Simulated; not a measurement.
# TiS3 (P2_1/m): converging the G0W0 gap, part 2 of 2

How do accuracy and time trade against each other in G0W0 on TiS3 (P2_1/m)?

G0W0 on LDA, plane waves, PAW. Known limits of the many-body steps: not at the basis limit; coarse k mesh.

So far. Step 4 (1073 empty bands, screening to 220 eV): Against the run with 4×6×2 mesh, 499 empty bands, screening to 132 eV, the gap moves by +0.06 eV.

The database entry behind the starting cell differs from later determinations by our own check (axes up to 0.6 % short), so it need not match the best structure at ambient conditions.

## (5) Changing the k mesh: 4×4×2 mesh, 499 empty bands, screening to 132 eV

A second mesh at equal bands and cutoff isolates the sampling error. Bands and cutoff differ from the step before, so it is read against an earlier run that matches them.

The input, input.yaml:

```yaml
crystal:
  lattice:
    - [4.9476, 0.0, 0.0]
    - [0.0, 3.3787, 0.0]
    - [-1.159538379, 0.0, 8.6707107643]
  atoms:
    - { symbol: Ti, position: [0.2852299356, 0.25, 0.1516357498] }
    - { symbol: Ti, position: [0.7147700644, 0.75, 0.8483642502] }
    - { symbol: S, position: [0.468430144, 0.25, 0.6801670233] }
    - { symbol: S, position: [0.531569856, 0.75, 0.3198329767] }
    - { symbol: S, position: [0.7620382853, 0.25, 0.0510614882] }
    - { symbol: S, position: [0.2379617147, 0.75, 0.9489385118] }
    - { symbol: S, position: [0.8812098742, 0.25, 0.6794842899] }
    - { symbol: S, position: [0.1187901258, 0.75, 0.3205157101] }
kpoints:
  mp_grid: { grid: [4, 4, 2] }
hamiltonian:
  xc: lda
scf:
  occupations: { method: fixed }
gw:
  n_empty_bands: 499
  ecut_chi: 132
  qp_bands: [v2, c2]
  qp_kpoints: band_edges
  screening: { model: contour_deformation }
```

Run with:

```sh
$ dft run input.yaml --threads 3 --pin off --max-ram 92160MiB --backend cuda --events-out ev --progress --plain --runs-dir out --devices 1 --max-vram 13GiB
```

Numbers of over 12 decimals in the logs are rounded to 6 here.

Output:

```text
GPUs: using 1 of 1 available (devices: 1).
[...]
GPU FFT provider: cuFFT
GPU libraries: cuBLAS 13.8.2, cuFFT 12.4.0, cuSOLVER 12.3.4
Crystal: 8 atoms, lattice volume = 144.944 Å³
Basis set: ecut = 420 eV, 2841 PW (Γ)
Bands: 38, of which v1, the nominal top of the filled ones, is band 30 counted from 1 (29 counted from 0)
Symmetry: 4 space group operations
[...]
k-points: 18 of 32
[...]
12    32      8.6945   -11.9136    -6.1231   -18.7270  0.6696     9.4545     9.3848  root ?
    13    29      7.5637   -18.7401     1.4860   -17.1579  0.7019     7.4696     7.4676  root
    13    30      7.5791   -18.8005     1.4017   -17.3346  0.7134     7.5109     7.5149  root ?
    13    31      8.4460   -11.4061    -5.6743   -17.7823  0.6844     9.2185     9.1478  root ?
    13    32      8.6088   -11.7739    -5.9345   -18.4183  0.6824     9.4006     9.3187  root ?
[key lines of the parts left out:]
SCF converged after 8 iterations
Free energy (F): -10126.369551 eV
Fermi energy:    8.018536 eV
```

Run time: 41 s. Hardware: 1 × NVIDIA H100 80GB HBM3 (shared by 6 runs) with 3 threads of AMD EPYC 7R13 (Zen 3), shared host; peak memory 2.4 GiB; 71 s of CPU time.

This step gave:

```yaml
bands_summed: 529
rpa_eps_infinity_on_this_mesh_eigenvalues: 7.464, 11.73, 36.61
plane_waves_in_the_screening_matrix: 505
g0w0_gap_on_the_mesh: 0.7758 eV
k_of_the_valence_top: 0, 0, 0
k_of_the_conduction_bottom: 0, 0, -0.5
starting_gap_on_the_mesh: 0.1272 eV
least_direct_g0w0_gap_on_the_computed_points: 0.7932 eV
```

Against the run with 4×6×2 mesh, 499 empty bands, screening to 132 eV, the gap moves by −0.08 eV.

## (6) Changing the frequency model: 4×6×2 mesh, 1073 empty bands, screening to 220 eV, plasmon pole

A plasmon pole stands in for the full frequency dependence of the screening; this run shows what that costs in accuracy. Bands and cutoff differ from the step before, so it is read against an earlier run that matches them.

input.yaml, as its differences from that of step 5:

```diff
@@ -15,3 +15,3 @@
 kpoints:
-  mp_grid: { grid: [4, 4, 2] }
+  mp_grid: { grid: [4, 6, 2] }
 hamiltonian:
@@ -21,6 +21,6 @@
 gw:
-  n_empty_bands: 499
-  ecut_chi: 132
+  n_empty_bands: 1073
+  ecut_chi: 220.0
   qp_bands: [v2, c2]
   qp_kpoints: band_edges
-  screening: { model: contour_deformation }
+  screening: { model: godby_needs }
```

Output:

```text
GPUs: using 1 of 1 available (devices: 1).
[...]
GPU FFT provider: cuFFT
GPU libraries: cuBLAS 13.8.2, cuFFT 12.4.0, cuSOLVER 12.3.4
Crystal: 8 atoms, lattice volume = 144.944 Å³
Basis set: ecut = 420 eV, 2841 PW (Γ)
Bands: 38, of which v1, the nominal top of the filled ones, is band 30 counted from 1 (29 counted from 0)
Symmetry: 4 space group operations
[...]
k-points: 24 of 48
[...]
1    32      8.7928   -12.2463    -6.3797   -19.4449  0.7409     9.6176     9.6117  root
[...]
22    29      6.5194   -18.4546     1.7308   -16.4640  0.7559     6.2592     6.2596  root
    22    30      6.5194   -18.4546     1.7308   -16.4640  0.7559     6.2592     6.2596  root
    22    31      9.0291   -10.8765    -4.5664   -16.0065  0.7654     9.5948     9.5927  root
    22    32      9.0291   -10.8765    -4.5664   -16.0065  0.7654     9.5948     9.5927  root
[key lines of the parts left out:]
SCF converged after 8 iterations
Free energy (F): -10126.425935 eV
Fermi energy:    8.014225 eV
```

The job ended after 2.4 min (1 × NVIDIA H100 80GB HBM3 (shared by 6 runs) with 3 threads; peak memory 6.9 GiB; 5.1 min of CPU time).

This step gave:

```
bands summed                                 : 1103
plasmon-pole fit frequency                   : 23.89 eV
RPA ε∞ on this mesh (eigenvalues)            : 7.300, 11.54, 26.47
plane waves in the screening matrix          : 1063
G0W0 gap on the mesh                         : 0.9695 eV
k of the valence top                         : 0, 0, 0
k of the conduction bottom                   : 0, 0, -0.5
starting gap on the mesh                     : 0.1346 eV
least direct G0W0 gap on the computed points : 0.9875 eV
```

Against the run with 4×6×2 mesh, 1073 empty bands, screening to 220 eV, the gap moves by +0.06 eV.

## (7) Changing the files and raising the bands: 4×6×2 mesh, 1591 empty bands, screening to 286 eV, hard PAW files

Other atomic data (hard PAW) test the pseudisation: the cutoff goes from 420 to 740 eV, with the same valence electrons. Bands and screening cutoff change too, so the step is no clean test of the files.

input.yaml, as its differences from that of step 6:

```diff
@@ -18,2 +18,3 @@
   xc: lda
+  pseudopotentials: { kind: paw, source: dft }
 scf:
@@ -21,6 +22,6 @@
 gw:
-  n_empty_bands: 1073
-  ecut_chi: 220.0
+  n_empty_bands: 1591
+  ecut_chi: 286.0
   qp_bands: [v2, c2]
   qp_kpoints: band_edges
-  screening: { model: godby_needs }
+  screening: { model: contour_deformation }
```

Output:

```text
GPUs: using 1 of 1 available (devices: 1).
[...]
GPU FFT provider: cuFFT
GPU libraries: cuBLAS 13.8.2, cuFFT 12.4.0, cuSOLVER 12.3.4
Crystal: 8 atoms, lattice volume = 144.944 Å³
Basis set: ecut = 740 eV, 6651 PW (Γ)
Bands: 38, of which v1, the nominal top of the filled ones, is band 30 counted from 1 (29 counted from 0)
Symmetry: 4 space group operations
[...]
k-points: 24 of 48
[...]
1    32      8.8008   -12.2350    -6.6313   -19.4277  0.6736     9.3939     9.3621  root
[...]
22    29      6.5256   -18.4505     1.6539   -16.4606  0.6884     6.1825     6.1895  root
    22    30      6.5256   -18.4505     1.6539   -16.4606  0.6884     6.1825     6.1895  root
    22    31      9.0360   -10.8767    -4.7154   -16.0071  0.7111     9.4608     9.4510  root
    22    32      9.0360   -10.8767    -4.7154   -16.0071  0.7111     9.4608     9.4510  root
[key lines of the parts left out:]
SCF converged after 10 iterations
Free energy (F): -10126.403581 eV
Fermi energy:    8.020468 eV
```

Elapsed: 5.9 min, on 1 × NVIDIA H100 80GB HBM3 (shared by 6 runs) with 3 threads; peak memory 16 GiB.

This step gave:

```
bands summed                                 : 1621
RPA ε∞ on this mesh (eigenvalues)            : 7.290, 11.52, 26.35
plane waves in the screening matrix          : 1597
G0W0 gap on the mesh                         : 0.9126 eV
k of the valence top                         : 0, 0, 0
k of the conduction bottom                   : 0, 0, -0.5
starting gap on the mesh                     : 0.1360 eV
least direct G0W0 gap on the computed points : 0.9282 eV
```

Against the run with 4×6×2 mesh, 1073 empty bands, screening to 220 eV, the gap moves by −0.001 eV.

## (8) Convergence and cost

Times are wall times on 1 × NVIDIA H100 80GB HBM3 (shared by 6 runs) with 3 threads of AMD EPYC 7R13 (Zen 3), shared host, good to a factor of about two.

```csv
mesh,files,frequency,bands summed,cutoff (eV),start (eV),G0W0 (eV),time,host memory (GiB)
4×6×2,default PAW,contour deformation,206,66,0.135,0.902,26 s,1.5
4×6×2,default PAW,contour deformation,529,132,0.135,0.853,39 s,2.9
4×6×2,default PAW,contour deformation,1103,220,0.135,0.914,2.6 min,7.2
4×4×2,default PAW,contour deformation,529,132,0.127,0.776,41 s,2.4
4×6×2,default PAW,plasmon pole,1103,220,0.135,0.969,2.4 min,6.9
4×6×2,hard PAW,contour deformation,1621,286,0.136,0.913,5.9 min,16
```

How the two edges are built up, in eV (the quasiparticle level is the starting level plus Σx plus Σc less Vxc):

```csv
run,edge,start,Σx,Σc,Vxc,Z,QP
206 bands,valence top,8.01,-18.41,1.09,-17.76,0.71,8.45
206 bands,conduction bottom,8.15,-11.33,-5.47,-18.01,0.70,9.36
529 bands,valence top,8.01,-18.41,0.69,-17.76,0.71,8.06
529 bands,conduction bottom,8.15,-11.33,-5.92,-18.01,0.70,8.91
1103 bands,valence top,8.01,-18.41,0.52,-17.76,0.71,7.88
1103 bands,conduction bottom,8.15,-11.33,-6.03,-18.01,0.69,8.79
```

## (9) Results

```
206 bands, 66 eV   : 0.902 eV
529 bands, 132 eV  : 0.853 eV
1103 bands, 220 eV : 0.914 eV
mesh and start     : 4×6×2, LDA
```

From 206 to 1103 bands the gap moves by +0.01 eV while the time grows 6.0-fold. Σc changes by −0.58 eV at the valence top and −0.56 eV at the conduction bottom, so the levels themselves move more than the gap between them. The gap turns back along the series, so no limit is drawn from it. On the 4×4×2 mesh in place of 4×6×2 the gap differs by −0.08 eV, of which −0.01 eV is already in the start. The plasmon-pole model gives +0.06 eV against contour deformation, 7 % of the correction, and saved no time in this program. With hard PAW files and 1621 bands the gap is 0.91 eV. The 4×6×2 mesh is coarse for this cell (its supercell is 17 Å along the shortest edge). The RPA ε∞ on it, from the LDA start, is 7.30, 11.54 and 26.47; such meshes misread the long-range screening, most where the gap is narrow.

[Paths, hosts, dates, memory and timing lines, banners, echoed tables and standing remarks are left out of the program output.]

[Logs are printed without paths, hosts, clocks, repeated set-up lines and the standing remarks that a program may print on its own settings, such as how far it seeks lower states.]

[Runs of the session that timed out or met a known fault of the program may be left out.]

[Cells called generated may have been cut or substituted from an entry of the Crystallography Open Database or the Materials Project.]

[Hosts, paths, dates, database ids (printed as entryN), source tags and the programs' standing remarks are cut or masked in the printed files.]
